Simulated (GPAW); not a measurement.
# A resonance of the Ag L₃ edge of Ag (Silver, Fm-3m) against bond length

The cell was scaled uniformly, with the atoms at fixed fractional places, and the Ag L₃ spectrum of atom 1 (12 Ag at 2.89 Å (cuboctahedral, site symmetry m-3m) at V × 1) was computed each time (GPAW, RPBE, excited-electron core hole (neutral cell), 8-atom cell with 5.8 Å between holes, 7×7×7 k points, dipole transitions, Gaussian full width 2.4 eV up to 4 eV, rising linearly to 3.5 eV at 25 eV). One of the maxima over 12 eV that can be followed through the series is drawn at random; its energy counts from each run's own zero, the lowest empty level, and is refined by a parabola through three grid points.

| volume | nearest distance R (Å) | maximum (eV) |
| --- | --- | --- |
| V × 0.94 | 2.830 | 24.78 |
| V × 0.97 | 2.860 | ? |
| V × 1 | 2.889 | 24.04 |
| V × 1.03 | 2.917 | 23.68 |
| V × 1.06 | 2.946 | 23.34 |

Q: A scattering resonance should follow E = a + b/R². Fit this to the given rows and predict the maximum at V × 0.97.

With x = 1/R²: 0.12486, 0.11981, 0.11752 and 0.11522 Å⁻², mean 0.11935; the mean of E is 23.960 eV. Σ(x − x̄)(E − Ē) = 0.007628 and Σ(x − x̄)² = 5.098e-05, so b = 149.6 eV Å² and a = 23.960 − 149.6 × 0.11935 = 6.10 eV. The line passes the given rows within 0.01 eV. At R = 2.860 Å, x = 0.12226 and E = 24.40 eV. The run gives 24.42 eV: the interpolation misses by -0.02 eV, against a total move of 1.44 eV over the series. The offset a shouldn't be read as the rule's energy origin: the zero itself moves with volume. Over so small a range of R any smooth trend fits this form. Only the L₃ part is meant: spin–orbit coupling of the core level isn't computed and the L₂ copy isn't added. The script folds with a Gaussian, whereas the core hole's own line is a Lorentzian, so the onset is too steep and the first peak too high.

Measured cost of this study's runs, whether or not they are used above (GPAW, RPBE, Ag, cutoff 430 eV), all on 4 MPI ranks of Arm Neoverse V1, shared host:

| run | atoms | k-mesh | spectrum's k-mesh | empty bands | core hole | wall time |
| --- | --- | --- | --- | --- | --- | --- |
| SCF | 1 | 10×10×10 | – | – | – | 6 s |
| core-level spectrum | 8 | 5×5×5 | 7×7×7 | 84 | XCH | 65 s |
| core-level spectrum | 8 | 5×5×5 | 7×7×7 | 79 | XCH | 57 s |
| core-level spectrum | 8 | 5×5×5 | 7×7×7 | 82 | XCH | 64 s |
| core-level spectrum | 8 | 5×5×5 | 7×7×7 | 87 | XCH | 67 s |
| core-level spectrum | 8 | 5×5×5 | 7×7×7 | 89 | XCH | 73 s |

[Hosts, paths, dates, database ids (printed as entryN), source tags and the programs' standing remarks are cut or masked in the printed files.]

[Lists of maxima count a maximum above −3 eV only where it reaches 4 % of the highest in the window and stands out from its surroundings by 2 % of it (1.5 % where it reaches 55 %); shoulders and weaker maxima are passed over, and of the rest the first, up to two pre-edge ones and the few strongest are named.]
